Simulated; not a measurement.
# The substitutional impurity P_Br in KBr (Fm-3m) at charge −2, part 2 of 2

Aim: the structure, spin and electronic states of P_Br in KBr (Fm-3m) with charge −2. The model is a cell of 64 host atoms with 1 Br taken out and 1 P put in.

Plane-wave PAW DFT, PBE; relaxation and single points of a defect supercell at fixed charge in a uniform background.

So far: The starting structure; Relaxation, PBE.

## (3) Levels and charges at this geometry

Level of this step: plane-wave PAW DFT, PBE; single point of a charged defect supercell on the structure relaxed with PBE; PAW set soft_1.

This run also reports how far each state near the gap is spread.

Contents of qm2.point/input.yaml:

```yaml
crystal:
  checkpoint: "../qm2.relax_smeared.run"
  host: checkpoint
total_charge: -2
basis:
  ecutwfc: 420
  xc_grid: 2
hamiltonian:
  xc: pbe
  pseudopotentials: { kind: paw, paw: { folder: soft_1 } }
kpoints:
  mp_grid: { grid: [1, 1, 1] }
scf:
  occupations: { method: fermi_dirac, width: 0.01 }
  max_iter: 100
output:
  forces: true
  eigenvalues: true
  charged_corrections:
    epsilon: 2.5
    static_epsilon: 5.66
    defect_position: [0.25, 0.5, 0.5]
  eigenstates: { localisation: true }
  populations: true
  band_densities: [{ bands: [v1, v1] }, { bands: [c1, c1] }]
  write_density: true
  write_potential: true
  volumetric_format: npy
  elf: true
checkpoint:
  read: "../qm2.relax_smeared.run"
  write: "../qm2.point.run"
  compress: false
  write_wavefunctions: false
  write_every: 100000
```

Started as:

```console
dft run input.yaml --threads 4 --pin off --max-ram 7536MiB --backend cpu --events-out ev --progress --plain --runs-dir out
```

Numbers of over 12 decimals in the logs are rounded to 6 here.

The program printed:

```text
[...]
crystal.checkpoint: the structure is that of <dir>, a `relax` run, at its step 6: its result, under pbe at a charge of -2 e; 64 atoms read, 0 with a starting moment; crystal.structure_sha256 for this input is
[...]
Crystal: 64 atoms, lattice volume = 2407.021 Å³
Basis set: ecut = 420 eV, 47089 PW (Γ), exchange–correlation on 180×180×180 points (8 copies of the dense FFT grid, shifted against one another)
Bands: 320, of which v1, the nominal top of the filled ones, is band 256 counted from 1 (255 counted from 0)
Symmetry: 1 space group operations
[...]
k-points: 1
[...]
SCF iter   1: F=—  HF=-136343.808799 eV  |F-HF|=—  |Δ(HF+E_count)|=         —  Δρ=8.21e-7  dr2=2.76e-8  ethr=1.71e-11  ⟨swp⟩=4.0  Hψ=787  notcnv=0
[...]
SCF iter   2: F=-136343.808799 eV  HF=-136343.808799 eV  |F-HF|=7.48e-9  |Δ(HF+E_count)|=   1.07e-8  Δρ=5.08e-7  dr2=1.12e-8  ethr=5.40e-12  ⟨swp⟩=8.0  Hψ=1552  notcnv=0
SCF 1 converged in 2 iterations: F = -136343.808799 eV  dr2 = 1.12e-8
[...]
SCF converged after 2 iterations
Free energy (F): -136343.808799 eV
[...]
Internal energy: -136343.808798 eV  (E = F + TS)
E sigma→0 (E₀):  -136343.808799 eV
Entropy (-TS):   -0.000001 eV (-0.000 meV/atom)
Fermi energy:    4.880503 eV
[...]
--- Forces (eV/Å), atoms counted from 1 ---
  atom   1  K      0.00020855    -0.00008008     0.00003042
  atom   2  K     -0.00001240    -0.00006432     0.00014860
  [... 9 atoms left out ...]
  atom  12  K     -0.00001728    -0.00081934     0.00014212
  [... 3 atoms left out ...]
  atom  16  Br     0.00003707     0.00020135    -0.00001388
  [... 2 atoms left out ...]
  atom  19  K      0.00001941    -0.00007056    -0.00101654
  [... 5 atoms left out ...]
  atom  25  K     -0.00091955     0.00006444     0.00006950
  [... 1 atom left out ...]
  atom  27  K     -0.00005802     0.00000653     0.00101857
  atom  28  K      0.00003170     0.00096249    -0.00012367
  atom  29  Br     0.00010818     0.00002256    -0.00008271
  [... 1 atom left out ...]
  atom  31  P     -0.00008142     0.00025608     0.00018955
  atom  32  Br    -0.00002185     0.00002385     0.00005842
  [... 24 atoms left out ...]
  atom  57  K      0.00099306    -0.00007597    -0.00004756
  [... 7 atoms left out ...]
  max |Σ_I F_I| component: 1.60e-5 eV/Å
--- Charged-cell corrections in eV (Makov–Payne, q = -2.000 e, ε = 2.500 of the electrons, 5.660 with the ions) ---
[...]
E_corr1          = +2.438859  (monopole, q²α_M/2εL)
  F Makov-Payne    = n/a  (the rows are of the electrons' constant alone; dft place-levels tells what screens the charge)
[...]
--- Band table (eV) ---
[...]
--- Löwdin populations: 64 sites ---
  site symbol       q [e]
     0      K      8.2699
     1      K      8.2687
  [... 9 atoms left out ...]
    11      K      8.3326
  [... 3 atoms left out ...]
    15     Br      7.6900
  [... 2 atoms left out ...]
    18      K      8.3326
  [... 5 atoms left out ...]
    24      K      8.3326
  [... 1 atom left out ...]
    26      K      8.3326
    27      K      8.3326
    28     Br      7.6900
  [... 1 atom left out ...]
    30      P      6.6343
    31     Br      7.6900
  [... 24 atoms left out ...]
    56      K      8.3326
  [... 7 atoms left out ...]
  spilling = 0.003706 (of n_electrons = 512.000000)
--- Band densities, each state counted as filled ---
  window                                       electrons  max residual (eV)  cut levels
  bands: [v1, v1]                               2.000000             1.2e-9           1
  bands: [c1, c1]                               2.000000             2.2e-5           0
```

Elapsed: 13 s, on 4 threads of Arm Neoverse V2, shared host; peak memory 2.3 GiB.

From eigenstates.tsv, first k-point; energies on the run's zero. The participation number counts the atoms that a state is spread over, of 64; bands count from 0.

```tsv
spin	band	energy (eV)	occupation	participation	largest share on	share
both	250	0.693	2.00	17.0	Br15	0.15
both	251	0.693	2.00	16.6	Br63	0.15
both	252	0.693	2.00	17.5	Br23	0.13
both	253	4.739	2.00	2.2	P31	0.67
both	254	4.739	2.00	2.2	P31	0.67
both	255	4.739	2.00	2.2	P31	0.67
both	256	5.011	0.00	61.2	K1	0.02
both	257	6.436	0.00	38.0	K51	0.05
both	258	6.436	0.00	38.0	Br47	0.06
both	259	6.438	0.00	34.7	K18	0.07
both	260	6.438	0.00	35.5	K2	0.06
```

Under PBE at the zone centre alone, the highest filled state is spread over 2 of 64 atoms, and the lowest empty one, 0.27 eV above it, is spread over 61 of 64 atoms.

Löwdin populations of the atoms near the centre, and their excess over far atoms of the same element, which can also hold differences between inequivalent host sites (the log counts sites from 0):

```tsv
atom	distance from the centre (Å)	electrons	excess
P31	0.00	6.634	-
K27	3.07	8.333	0.061
K25	3.07	8.333	0.061
K28	3.07	8.333	0.061
K12	3.08	8.333	0.061
K57	3.08	8.333	0.061
K19	3.08	8.333	0.061
Br29	4.89	7.690	-0.002
```

Smooth density of the highest filled band in the ac plane at fractional y = 0.500, through the centre, with atoms of K and Br and P within 0.45 Å of it.

Ten steps, logarithmic in the rise over the least value, from '0' (0.00 Å⁻³) to '9' (0.12 Å⁻³), each cell a mean:
```
00000000011000000000000000000000000000
00000000000000000000000000000000000000
00000000000000000000000000000000000000
00000000000000000000000000000000000000
00000001232100000000010000000000000010
01000001343200000110000000000000000000
11000001444300000111000000000000000001
00001222233222110000000000000000000000
00123445555554321000000000000000000000
00134567888776532000000000000000000000
22135689999987642221110000000000000111
35425789978998642544321000110010000134
34325789999998642443321000010010000123
11134678999987542111110000000000000011
00124556777765432100000000000000000000
00012334444443321000000000000000000000
10001111344211100001000000000000000000
11000001344300000111000000000000000000
01000001343210000100000000000000000000
00000001122100000000000000000000000010
00000000000000000000000000000000000000
00000000000000000000000000000000000000
00000000011000000000000000000000000000
00000000000000000000000000000000000000
```
Columns run along a (13.4 Å), rows up along c (13.4 Å). Atoms in or near the plane, at fractional coordinates: K at (0.00, 0.00), K at (0.25, 0.27), Br at (0.99, 0.24), Br at (0.25, 0.00), K at (0.02, 0.50), K at (0.25, 0.73), Br at (0.99, 0.76), P at (0.25, 0.50), K at (0.50, 0.00), K at (0.75, 0.25), Br at (0.51, 0.24), Br at (0.75, 0.00), K at (0.48, 0.50), K at (0.75, 0.75) and more.

Smooth density of the lowest empty band in the ac plane at fractional y = 0.500, through the centre, with atoms of K and Br and P within 0.45 Å of it.

Ten steps, logarithmic in the rise over the least value, from '0' (0.01 × 1e-3 Å⁻³) to '9' (2.82 × 1e-3 Å⁻³), each cell a mean:
```
98466636989844664699746763799995467558
44677653566446776544467775357644677754
56677776544567777655567777665567777765
43567777666677776434335677776677776434
97346776444567763589973466545546663589
78625663799546653787995354589973552798
87435653688546652688873465489964653588
43456653244246665334435677654456776434
55666553100245666655667777766677777665
66665431233113556666677776544456777776
54333115777630233345456664478763566654
97510047867862003689735642798896256549
87411037878861012578646652798985366537
44444313666521344444567765356644667664
66665542010134566666677777665566777776
45566654100245666544556777766667777654
64356653465346654356644666556646665356
88535653799636652788984354599973552798
88536664688456652788995355479864552799
86356776545667764478853567655566764378
34677776666677776543456777776677776543
56677765433467777655567776644456777765
75567644788635776466457764478863577645
98556527988853664799846753898996366569
```
Columns run along a (13.4 Å), rows up along c (13.4 Å). Atoms in or near the plane, at fractional coordinates: K at (0.00, 0.00), K at (0.25, 0.27), Br at (0.99, 0.24), Br at (0.25, 0.00), K at (0.02, 0.50), K at (0.25, 0.73), Br at (0.99, 0.76), P at (0.25, 0.50), K at (0.50, 0.00), K at (0.75, 0.25), Br at (0.51, 0.24), Br at (0.75, 0.00), K at (0.48, 0.50), K at (0.75, 0.75) and more.

ELF in the ac plane at fractional y = 0.500, through the centre, with atoms of K and Br and P within 0.45 Å of it. It is the smooth field of the valence electrons, not physical close to the nuclei.

Ten even steps from '0' (0.01) to '9' (0.87), each cell a mean:
```
89940499735997116999983059973599820599
76400379999986102577630037999998510146
11000024566541000011110002345543100111
88641000000000025788876300011100014788
89984003676510168997999601589973028998
07984038999960169940299603998897138960
69982049978981059985799603898996028996
99740016899740026899997300367752015899
32100011122111001234432000001100001344
22100467666765200121000014677775300001
99840489988997116999730058999999720158
88971389401797139979961069961289830389
99971389623897138989960069973599830289
77620489999997203777410037999998610036
00000344444444100000000002345443100000
65310001344210002466664100012210002566
99861028999960037999998401699984017999
38983049978981069962499603997897128983
28984027999850169951499602899996038972
99973001344200158999998500367641027999
65420000111100013556654100001100002566
21000146888763000111100013677775200001
98610389999996103799851038999999610379
79940499612898117987993059961289820699
```
Columns run along a (13.4 Å), rows up along c (13.4 Å). Atoms in or near the plane, at fractional coordinates: K at (0.00, 0.00), K at (0.25, 0.27), Br at (0.99, 0.24), Br at (0.25, 0.00), K at (0.02, 0.50), K at (0.25, 0.73), Br at (0.99, 0.76), P at (0.25, 0.50), K at (0.50, 0.00), K at (0.75, 0.25), Br at (0.51, 0.24), Br at (0.75, 0.00), K at (0.48, 0.50), K at (0.75, 0.75) and more.

From the caveats of place-levels on the PBE run of this state at the zone centre alone, each cut to its opening words:

- charge −2: its only k-point is the zone centre, where a defect's energies can be off by tenths of an eV or more

## (4) What came out

```json
{
 "charge": "−2",
 "total moment": "none, the run has no spin polarisation",
 "energy gained in the first finished relaxation of this state as set up": "0.92 eV, from the randomly displaced start",
 "largest displacement from the ideal sites": "0.28 Å",
 "neighbours of P31": "K 3.08, K 3.08, K 3.08, K 3.08, K 3.08, K 3.08 Å",
 "move of P31 off its site": "0.00 Å",
 "highest filled state at the first k-point": "spread over 2 of 64 atoms",
 "lowest empty state at the first k-point": "0.27 eV above it, spread over 61 of 64 atoms"
}
```

In words: At charge −2 the cell relaxes by 0.92 eV from its start (a figure that depends in part on that start) in its first finished relaxation; after the last one (PBE) atoms stand up to 0.28 Å from the ideal sites; at the first k-point the highest filled state is spread over 2 of 64 atoms and the lowest empty one lies 0.27 eV above it. place-levels (PBE) holds charge −2 at 0 μB (lowest) and 2 μB (0.39 eV over the lowest). The energy fell by 0.924 eV from the randomly displaced start; against the sites as typed, K28 ends farthest off, by 0.28 Å, once the mean shift is taken out. Against a neutral run at the same places, place-levels reads the difference in charge as narrow (1.22 Å where it is widest against the cell, wide from 2.32 Å); the carrier so read can be that of either run. Keep in mind: sampling at the zone centre alone can move energies of charged and open-shell states by tenths of an eV or more in cells of this size; PBE makes the gap too small and tends to spread out bound carriers.

[Logs are printed without paths, hosts, clocks, repeated set-up lines and the standing remarks that a program may print on its own settings, such as how far it seeks lower states.]

[Hosts, paths, dates, database ids (printed as entryN), source tags and the programs' standing remarks are cut or masked in the printed files.]

[A defect's name tells the site on which it was built; relaxed atoms can leave that site.]

[For some hosts the program warned that the k-mesh of the response run may be too coarse for force constants and the static dielectric constant; such warnings are not shown here.]
